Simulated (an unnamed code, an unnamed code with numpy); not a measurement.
# CmCl3: band edges against volume, part 4 of 4

Wanted: the band edges of CmCl3 over a range of volumes.

unnamed code; DFT PBE+U, scalar-relativistic, plane waves, PAW.

So far, gap on the ground-state mesh (eV): step 2 (run at the given cell) 4.25; step 3 (curvature at the band edges) 4.25; step 6 (curvature at the band edges, V/V0 1.05) 4.20; step 9 (effective masses, V/V0 1.025) 4.25; step 12 (effective masses, V/V0 0.975) 4.31.

In doubt: an open 5f shell, unless half filled, can sit in one of many states (steps 13, 14, 15), so energies may not be the lowest and differences between runs may mislead.

### Step 13. Another volume, V/V0 0.95

The next volume of the series.

The cell differs from the one that the last finished run ended in (a 7.268 → 7.249 Å, b 7.268 → 7.249 Å, c 4.200 → 4.114 Å).

Contents of input.yaml:

```yaml
crystal:
  lattice:
    - [7.2492876371, 0.0, 0.0]
    - [-3.6246438186, 6.2780672531, 0.0]
    - [0.0, 0.0, 4.1140540909]
  atoms:
    - { symbol: Cm, position: [0.3333333333, 0.6666666667, 0.25], spin: 7.47 }
    - { symbol: Cm, position: [0.6666666667, 0.3333333333, 0.75], spin: 7.47 }
    - { symbol: Cl, position: [0.3858105733, 0.3000288863, 0.25] }
    - { symbol: Cl, position: [0.085781687, 0.3858105733, 0.75] }
    - { symbol: Cl, position: [0.6999711137, 0.085781687, 0.25] }
    - { symbol: Cl, position: [0.6141894267, 0.6999711137, 0.75] }
    - { symbol: Cl, position: [0.914218313, 0.6141894267, 0.25] }
    - { symbol: Cl, position: [0.3000288863, 0.914218313, 0.75] }
kpoints:
  mp_grid: { grid: [6, 6, 6] }
hamiltonian:
  xc: pbe
  hubbard: { sites: [{ species: Cm, l: f, u_eff: 4.0 }] }
scf:
  occupations: { method: gaussian, width: 0.02 }
output:
  forces: true
  stress: true
  eigenvalues: true
  populations: true
magnetization:
  spin_polarized: true
relax:
  adjacent_minimum: "off"
  f_tol: 0.001
  max_steps: 60
  cell: { stress_tol: 0.02, fix: [volume] }
```

On the command line:

```sh
$ dft run input.yaml --threads 4 --pin off --max-ram 9216MiB --backend cpu --events-out ev --progress --plain --runs-dir out
```

Numbers of over 12 decimals in the logs are rounded to 6 here.

What it wrote:

```text
[...]
Crystal: 8 atoms, lattice volume = 187.237 Å³
Basis set: ecut = 420 eV, 3577 PW (Γ), exchange–correlation on 100×100×60 points (8 copies of the dense FFT grid, shifted against one another)
Bands: 56, of which v1, the nominal top of the filled ones, is band 39 counted from 1 (38 counted from 0)
Symmetry: 12 space group operations
[...]
--- Löwdin populations: 8 sites ---
  site symbol       q [e]    m [muB]
     0     Cm     17.3340     7.0507
     1     Cm     17.3340     7.0507
     2     Cl      7.1875    -0.0207
     3     Cl      7.1875    -0.0207
     4     Cl      7.1875    -0.0207
     5     Cl      7.1875    -0.0207
     6     Cl      7.1875    -0.0207
     7     Cl      7.1875    -0.0207
  spilling = 0.002657 (of n_electrons = 78.000000)
[key lines of the parts left out:]
SCF converged after 6 iterations
Magnetization: 14.0000 μB (46.0000 up, 32.0000 down)
Free energy (F): -38882.111160 eV
Fermi energy:    8.392006 eV
P = ⅓ Tr σ = 4.4148 GPa (44.148 kbar)
```

Elapsed: 74 s, on 4 threads of Arm Neoverse V2, shared host; peak memory 1.1 GiB.

The steps of the relaxation:

| step | energy less that of the first step (eV) | largest force component (eV/Å) | pressure (GPa) | volume (Å³) |
| --- | --- | --- | --- | --- |
| 1 | 0.0000 | 0.2471 | 5.62 | 187.24 |
| 2 | 0.0068 | 0.2957 | 3.44 | 187.24 |
| 3 | -0.0365 | 0.0206 | 4.46 | 187.24 |
| 4 | -0.0378 | 0.0100 | 4.43 | 187.24 |
| 5 | -0.0383 | 0.0029 | 4.42 | 187.24 |
| 6 | -0.0383 | 0.0008 | 4.41 | 187.24 |
| 7* | -0.0383 | 0.0008 | 4.41 | 187.24 |

Relaxation steps marked * repeat the geometry before them on a plane-wave basis chosen anew for their cell, so energy and pressure can jump there. Relaxation step 2 was tried and not accepted.

Forces are held to the 12 operations that the run works with; a distortion that breaks them can't arise in this run.

| conventional cell, symmetrised | before | after | change |
| --- | --- | --- | --- |
| a (Å) | 7.249 | 7.182 | -0.9 % |
| b (Å) | 7.249 | 7.182 | -0.9 % |
| c (Å) | 4.114 | 4.191 | +1.9 % |
| volume (Å³/atom) | 23.40 | 23.40 | +0.0 % |

The atoms that moved most (Å, as changes of fractional coordinates times the final cell):

| atom | dx | dy | dz | length |
| --- | --- | --- | --- | --- |
| Cl7 | -0.015 | 0.039 | 0.000 | 0.042 |
| Cl4 | 0.015 | -0.039 | 0.000 | 0.042 |
| Cl6 | 0.026 | 0.033 | 0.000 | 0.042 |
| Cl5 | 0.041 | -0.006 | 0.000 | 0.042 |
| Cl3 | -0.026 | -0.033 | 0.000 | 0.042 |
| Cl8 | -0.041 | 0.006 | 0.000 | 0.042 |

The relaxation ends with a largest force component of 8.3e-4 eV/Å.

### Step 14. Band mesh and path, V/V0 0.95

Contents of input.yaml:

```yaml
crystal:
  lattice:
    - [7.1821192878, 0.0, 0.0]
    - [-3.5910596439, 6.2198977562, 0.0]
    - [0.0, 0.0, 4.191364526]
  atoms:
    - { symbol: Cm, position: [0.3333333333, 0.6666666667, 0.25], spin: 7.46 }
    - { symbol: Cm, position: [0.6666666667, 0.3333333333, 0.75], spin: 7.46 }
    - { symbol: Cl, position: [0.3795869668, 0.294803151, 0.25] }
    - { symbol: Cl, position: [0.0847838158, 0.3795869668, 0.75] }
    - { symbol: Cl, position: [0.705196849, 0.0847838158, 0.25] }
    - { symbol: Cl, position: [0.6204130332, 0.705196849, 0.75] }
    - { symbol: Cl, position: [0.9152161842, 0.6204130332, 0.25] }
    - { symbol: Cl, position: [0.294803151, 0.9152161842, 0.75] }
kpoints:
  mp_grid: { grid: [6, 6, 6] }
  band_path:
    path:
      - [[0.0, 0.0, 0.0], [0.5, 0.0, 0.0], [0.33333333, 0.33333333, 0.0], [0.0, 0.0, 0.0], [0.0, 0.0, 0.5], [0.5, 0.0, 0.5], [0.33333333, 0.33333333, 0.5], [0.0, 0.0, 0.5]]
      - [[0.5, 0.0, 0.5], [0.5, 0.0, 0.0]]
      - [[0.33333333, 0.33333333, 0.5], [0.33333333, 0.33333333, 0.0]]
    npoints: 8
hamiltonian:
  xc: pbe
  hubbard: { sites: [{ species: Cm, l: f, u_eff: 4.0 }] }
scf:
  occupations: { method: gaussian, width: 0.01 }
  n_extra_bands: 14
output:
  eigenvalues: true
  populations: true
  boltztrap: { nscf_kmesh: [6, 6, 8] }
magnetization:
  spin_polarized: true
checkpoint:
  read: start.run
  write: ck
  compress: false
  write_wavefunctions: false
  write_every: 100000
```

What it wrote:

```text
[...]
Crystal: 8 atoms, lattice volume = 187.237 Å³
Basis set: ecut = 420 eV, 3615 PW (Γ)
Bands: 53, of which v1, the nominal top of the filled ones, is band 39 counted from 1 (38 counted from 0)
Symmetry: 12 space group operations
[...]
k-points: 32 of 216
[...]
Occupation matrices written to <dir>
--- Löwdin populations: 8 sites ---
  site symbol       q [e]    m [muB]
     0     Cm     17.3340     7.0507
     1     Cm     17.3340     7.0507
     2     Cl      7.1875    -0.0207
     3     Cl      7.1875    -0.0207
     4     Cl      7.1875    -0.0207
     5     Cl      7.1875    -0.0207
     6     Cl      7.1875    -0.0207
     7     Cl      7.1875    -0.0207
  spilling = 0.002657 (of n_electrons = 78.000000)
[key lines of the parts left out:]
SCF converged after 2 iterations
Magnetization: 14.0000 μB (46.0000 up, 32.0000 down)
Free energy (F): -38882.111186 eV
Fermi energy:    8.391952 eV
```

The job ended after 24 s (4 threads; peak memory 1.5 GiB).

The electronic bands at the labelled points (eV, zero at the Fermi level of the run; # counts the bands kept):

| point | up #15 | up #16 | up #17 | up #18 | down #14 | down #15 | down #16 | down #17 |
| --- | --- | --- | --- | --- | --- | --- | --- | --- |
| Γ | -2.20 | -2.20 | -2.20 | 2.15 | -2.20 | -2.17 | -2.17 | 2.22 |
| halfway | -2.39 | -2.33 | -2.21 | 2.44 | -2.51 | -2.39 | -2.20 | 2.30 |
| M | -2.48 | -2.31 | -2.17 | 2.56 | -2.76 | -2.50 | -2.19 | 2.38 |
| halfway | -2.45 | -2.25 | -2.17 | 2.68 | -2.65 | -2.43 | -2.24 | 2.38 |
| K | -2.41 | -2.18 | -2.18 | 2.85 | -2.53 | -2.35 | -2.35 | 2.38 |
| halfway | -2.38 | -2.33 | -2.21 | 2.51 | -2.45 | -2.43 | -2.23 | 2.32 |
| Γ | -2.20 | -2.20 | -2.20 | 2.15 | -2.20 | -2.17 | -2.17 | 2.22 |
| halfway | -2.79 | -2.46 | -2.46 | 2.77 | -2.90 | -2.53 | -2.53 | 2.31 |
| A | -2.60 | -2.60 | -2.60 | 3.69 | -2.65 | -2.65 | -2.65 | 2.33 |
| halfway | -2.60 | -2.44 | -2.44 | 3.69 | -2.69 | -2.57 | -2.57 | 2.35 |
| L | -2.59 | -2.23 | -2.23 | 3.60 | -2.66 | -2.44 | -2.44 | 2.38 |
| halfway | -2.50 | -2.25 | -2.25 | 3.68 | -2.61 | -2.46 | -2.46 | 2.38 |
| H | -2.43 | -2.29 | -2.29 | 3.79 | -2.56 | -2.49 | -2.49 | 2.39 |
| halfway | -2.54 | -2.41 | -2.41 | 3.73 | -2.65 | -2.56 | -2.56 | 2.36 |
| A | -2.60 | -2.60 | -2.60 | 3.69 | -2.65 | -2.65 | -2.65 | 2.33 |
| jump to L | -2.59 | -2.23 | -2.23 | 3.60 | -2.66 | -2.44 | -2.44 | 2.38 |
| halfway | -2.48 | -2.30 | -2.20 | 3.12 | -2.54 | -2.46 | -2.31 | 2.39 |
| M | -2.48 | -2.31 | -2.17 | 2.56 | -2.76 | -2.50 | -2.19 | 2.38 |
| jump to H | -2.43 | -2.29 | -2.29 | 3.79 | -2.56 | -2.49 | -2.49 | 2.39 |
| halfway | -2.36 | -2.31 | -2.31 | 3.25 | -2.49 | -2.41 | -2.41 | 2.38 |
| K | -2.41 | -2.18 | -2.18 | 2.85 | -2.53 | -2.35 | -2.35 | 2.38 |

No band crosses the Fermi level on this path.

### Step 15. Curvature at the band edges, V/V0 0.95

input.yaml, the sections that differ from step 14:

```yaml
kpoints:
  mp_grid: { grid: [6, 6, 6] }
output:
  eigenvalues: true
  populations: true
  eigenstates:
    kpoints:
      - [0.0, 0.0, 0.0]
      - [0.009144558, -0.004572279, 0.0]
      - [0.0, 0.00791942, 0.0]
      - [0.0, 0.0, 0.005336611]
      - [0.006466179, 0.002366786, 0.0]
      - [0.006466179, -0.008832965, 0.0]
      - [0.006466179, -0.00323309, 0.003773554]
      - [0.006466179, -0.00323309, -0.003773554]
      [... 151 more points cut here ...]
# crystal, hamiltonian, scf, magnetization, checkpoint: as in step 14
```

What it wrote:

```text
[...]
Crystal: 8 atoms, lattice volume = 187.237 Å³
Basis set: ecut = 420 eV, 3615 PW (Γ)
Bands: 53, of which v1, the nominal top of the filled ones, is band 39 counted from 1 (38 counted from 0)
Symmetry: 12 space group operations
[...]
k-points: 32 of 216
[...]
Occupation matrices written to <dir>
--- Löwdin populations: 8 sites ---
  site symbol       q [e]    m [muB]
     0     Cm     17.3340     7.0507
     1     Cm     17.3340     7.0507
     2     Cl      7.1875    -0.0207
     3     Cl      7.1875    -0.0207
     4     Cl      7.1875    -0.0207
     5     Cl      7.1875    -0.0207
     6     Cl      7.1875    -0.0207
     7     Cl      7.1875    -0.0207
  spilling = 0.002657 (of n_electrons = 78.000000)
[key lines of the parts left out:]
SCF converged after 2 iterations
Magnetization: 14.0000 μB (46.0000 up, 32.0000 down)
Free energy (F): -38882.111186 eV
Fermi energy:    8.391952 eV
```

It took 38 s on 4 threads; peak memory 2.1 GiB; 2.5 min of CPU time.

At V/V0 = 0.95 the gap is 4.31 eV, from k = (0, -0.5, 0.34) to Γ, against 4.31 eV (M to Γ) at 0.975.

### Step 16. The series

This step: DFT PBE+U, scalar-relativistic, plane waves, PAW (unnamed code with numpy post-processing).

Series, by row:

| V/V0 | pressure (GPa) | gap (eV) | VBM | CBM | electron conductivity mass (m_e) | hole conductivity mass (m_e) |
| --- | --- | --- | --- | --- | --- | --- |
| 1.05 | 0.07 | 4.196 | M | Γ | 0.943 | 3.08 |
| 1.025 | 0.91 | 4.245 | M | Γ | 0.879 | 3.1 |
| 1 | 1.96 | 4.249 | M | Γ | 0.828 | 3 |
| 0.975 | 3.07 | 4.306 | M | Γ | 0.762 | 2.93 |
| 0.95 | 4.41 | 4.307 | general | Γ | 0.709 | 2.37 |

Gap against pressure:

| pressure (GPa) | gap (eV) |
| --- | --- |
| 0.07 | 4.20 |
| 0.91 | 4.25 |
| 1.96 | 4.25 |
| 3.07 | 4.31 |
| 4.41 | 4.31 |

### Step 17. Results

```json
{"V/V0, first and last": "1.05 and 0.95", "pressure (GPa), first and last": "0.07 and 4.41", "gap (eV), first and last": "4.196 and 4.307", "VBM, first and last": "M and general", "electron conductivity mass (m_e), first and last": "0.943 and 0.709", "hole conductivity mass (m_e), first and last": "3.08 and 2.37"}
```

In words: A parabola through the 4 points from 0.1 to 3.1 GPa with the conduction minimum at Γ gives a gap of 4.20 eV and a slope of 30 meV/GPa at zero pressure. The gap opens with pressure over the whole range. A real crystal may change phase within this range. Semilocal functionals usually give gaps that are too small, and light masses that are too light along with them. Spin–orbit coupling is left out, which can shift and split bands of the heavier elements. The magnetic state is the one reached from the typed moments and may not be the lowest. The cell carries a net moment that comes from the starting order; the ground state may order otherwise, with other bands. With a net moment the two band edges can belong to opposite spins, so this gap need not be an optical one.

[Launcher and loader lines and one remark on files are left out of these logs.]

[Logs are printed without paths, hosts, clocks, repeated set-up lines and the standing remarks that a program may print on its own settings, such as how far it seeks lower states.]

[Hosts, paths, dates, database ids (printed as entryN), source tags and the programs' standing remarks are cut or masked in the printed files.]
